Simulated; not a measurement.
**FeCO3 (Siderite): exchange against the Hubbard U, a fit and a prediction**

How does one exchange coupling of FeCO3 (Siderite) follow the Hubbard U? One row of the series is withheld as a test of the fit.

Main program and level: unnamed code; PBEsol with U = 4.5 eV on Fe d; plane-wave spin-polarised DFT, collinear, default PAW files, exchange couplings from one run's states.

In doubt: couplings from runs with rigid moments are approximate, which bears on exchange couplings and what follows from them; warnings of the run leave room for a lower electronic state (in some of the runs), so energies may not be the lowest and differences between runs may mislead.

### Step 1. Set-up

It takes space group R-3c (No. 167, trigonal). Conventional cell: a = 4.689 Å, b = 4.689 Å, c = 15.373 Å, α = 90.00°, β = 90.00°, γ = 120.00°. Nearest to Fe lie 6 O at 2.14 Å. Nearest to C lie 3 O at 1.29 Å. Nearest to O lie 1 C at 1.29 Å and 2 Fe at 2.14 Å. Farther neighbours and most contacts between anions are not listed.

### Step 2. The reference run

Input file input.yaml:

```yaml
crystal:
  lattice:
    - [2.34435, 1.3535111036, 5.1243333333]
    - [-2.34435, 1.3535111036, 5.1243333333]
    - [0.0, -2.7070222071, 5.1243333333]
  atoms:
    - { symbol: Fe, position: [0.0, 0.0, 0.0], spin: 3.5 }
    - { symbol: Fe, position: [0.5, 0.5, 0.5], spin: -3.5 }
    - { symbol: C, position: [0.25, 0.25, 0.25] }
    - { symbol: C, position: [0.75, 0.75, 0.75] }
    - { symbol: O, position: [0.5243, 0.9757, 0.25] }
    - { symbol: O, position: [0.25, 0.5243, 0.9757] }
    - { symbol: O, position: [0.9757, 0.25, 0.5243] }
    - { symbol: O, position: [0.4757, 0.0243, 0.75] }
    - { symbol: O, position: [0.75, 0.4757, 0.0243] }
    - { symbol: O, position: [0.0243, 0.75, 0.4757] }
magnetization:
  spin_polarized: true
kpoints:
  mp_grid: { grid: [8, 8, 8] }
  band_path:
    path:
      - [0.0, 0.0, 0.0]
      - [0.5, 0.5, 0.5]
      - [0.7868221229, 0.2131778771, 0.5]
      - [0.5, -0.2131778771, 0.2131778771]
      - [0.5, 0.0, 0.0]
      - [0.0, 0.0, 0.0]
      - [0.3565889385, -0.3565889385, 0.0]
    npoints: 11
hamiltonian:
  xc: pbesol
  hubbard:
    sites: [{ species: Fe, l: d, u_eff: 4.5, starting_ns: occupation_matrices }]
    projectors: ortho-atomic
scf:
  occupations: { method: fermi_dirac, width: 0.05 }
  lower_state_search: "off"
output:
  write_bands: true
  eigenstates:
    nscf_kmesh: { grid: [8, 8, 8] }
    top_band: c76
    exchange_couplings: { magnetic: [{ species: Fe }], moments: rigid }
checkpoint:
  read: ground.run
```

The run is started by

```console
$ dft run input.yaml --threads 4 --pin off --max-ram 15360MiB --backend cpu --events-out ev --progress --plain --runs-dir out
```

Numbers of over 12 decimals in the logs are rounded to 6 here.

The log of the run:

```text
[...]
k-point 1 ↑: bands = [... 34 lower, 6.0551, 6.4568, 6.7152, 7.4162, 11.4178, 11.6000, 11.8570, 12.2599, ... 10 higher]
  k-point 2 ↑: bands = [... 34 lower, 6.0457, 6.4740, 6.8338, 7.3862, 11.4810, 11.5356, 11.7629, 12.4867, ... 10 higher]
  k-point 259 ↓: bands = [... 34 lower, 5.8332, 6.5215, 6.7234, 7.3607, 11.0371, 11.5853, 11.6182, 12.2414, ... 10 higher]
Occupation matrices written to <dir>
[key lines of the parts left out:]
SCF converged after 13 iterations
Magnetization: 0.0000 μB (38.0000 up, 38.0000 down)
Free energy (F): -12751.258461 eV
Fermi energy:    9.353724 eV
```

Run time: 3 min. Hardware: 4 threads of Arm Neoverse V2, shared host; peak memory 4.1 GiB.

The state is antiferromagnetic, the couplings are taken by the formula for rigid moments, and E = −Σ J_ij e_i·e_j over ordered pairs of unit vectors. The series follows the Fe–Fe pairs at 3.73 Å that are the strongest in this run (other pairs at that distance have -0.692 to -0.692 meV and are not followed). The other runs read the same saved state with another U_eff and converge it again.

### Step 3. The series

| U (eV) | J (meV) | mean-field temperature (K) | largest moment (μB) | cheapest rotation on the mesh | gap |
| --- | --- | --- | --- | --- | --- |
| 2.25 | -1.803 | 67.2 | 3.43 | not negative | open |
| 3.38 | -1.412 | 52.7 | 3.45 | not negative | open |
| 4.5 | -1.097 | 40.4 | 3.48 | not negative | open |
| 5.62 | ? | ? | ? | ? | ? |
| 6.75 | -0.6231 | 22.3 | 3.51 | not negative | open |

The cheapest rotation is the lowest energy of a small turn of the moments; a negative one marks a state that is not the lowest by its couplings. Wanted: J at U = 5.62 eV.

### Step 4. The fit

As a first guess: antiferromagnetic exchange by virtual hops, direct or through an anion, goes as t²/(U + Δ) in its simplest form, with a hopping t and an offset Δ that U does not change. Then 1/|J| is a straight line in U: 1/|J| = a + b U.

| x = U | y = 1/\|J\| | x − x̄ | y − ȳ | fit |
| --- | --- | --- | --- | --- |
| 2.25 | 0.5546 | -1.97 | -0.390 | 0.4770 |
| 3.38 | 0.7082 | -0.840 | -0.237 | 0.7453 |
| 4.5 | 0.9116 | 0.280 | -0.0332 | 1.011 |
| 6.75 | 1.605 | 2.53 | 0.660 | 1.546 |

With x̄ = 4.22 and ȳ = 0.9448, least squares gives b = Σ(x − x̄)(y − ȳ)/Σ(x − x̄)² = 0.2375 and a = ȳ − b x̄ = -0.05740. At x = 5.62 the line gives y = 1.277, so J = -0.783 meV.

### Step 5. What came out

- J predicted by the fit: -0.783 meV
- J of the withheld run: -0.832 meV
- mean-field temperature of the withheld run: 30.4 K
- largest moment of the withheld run: 3.50 μB
- its cheapest rotation and gap: not negative, open

The fit predicts -0.783 meV, and the withheld run gave -0.832 meV: a miss of 5.9 %. The line holds the rows used within 17 % of J, so the simple law is only rough over this range. No offset Δ is read from this fit. A straight line in J itself holds these rows as well or better (within 7 %), so the series does not single out the hopping form. At constrained moments the reference run gives -0.960 meV for these pairs.

To bear in mind: Couplings at rigid moments can miss size and sign. Temperatures are mean-field values for classical spins, which lie above the model's own transition. Against total energies, these couplings put the other orders at 13 meV («ferro ++», self-consistent 8.2) a magnetic atom above «antiferro +−» (free energies at a smearing of 0.05 eV; pairs out to 11.6 Å, the last 1 Å of which moves the sums by up to 0.0014 meV; q in fractions of the reciprocal vectors of the smallest cell). The cell is a database entry; whether it is the phase that this substance takes at low temperature was not checked, so the results belong to this structure alone. The program's own search for lower states was off in the run that this rests on.

[Logs and program files are shortened in this print: banners, set-up blocks, solver, clock and traceback lines can be left out without a mark of their own.]

[Logs are printed without paths, hosts, clocks, repeated set-up lines and the standing remarks that a program may print on its own settings, such as how far it seeks lower states.]

[Hosts, paths, dates, database ids (printed as entryN), source tags and the programs' standing remarks are cut or masked in the printed files.]

[Where a cell is said to come from a database of computed structures, the database is the Materials Project.]
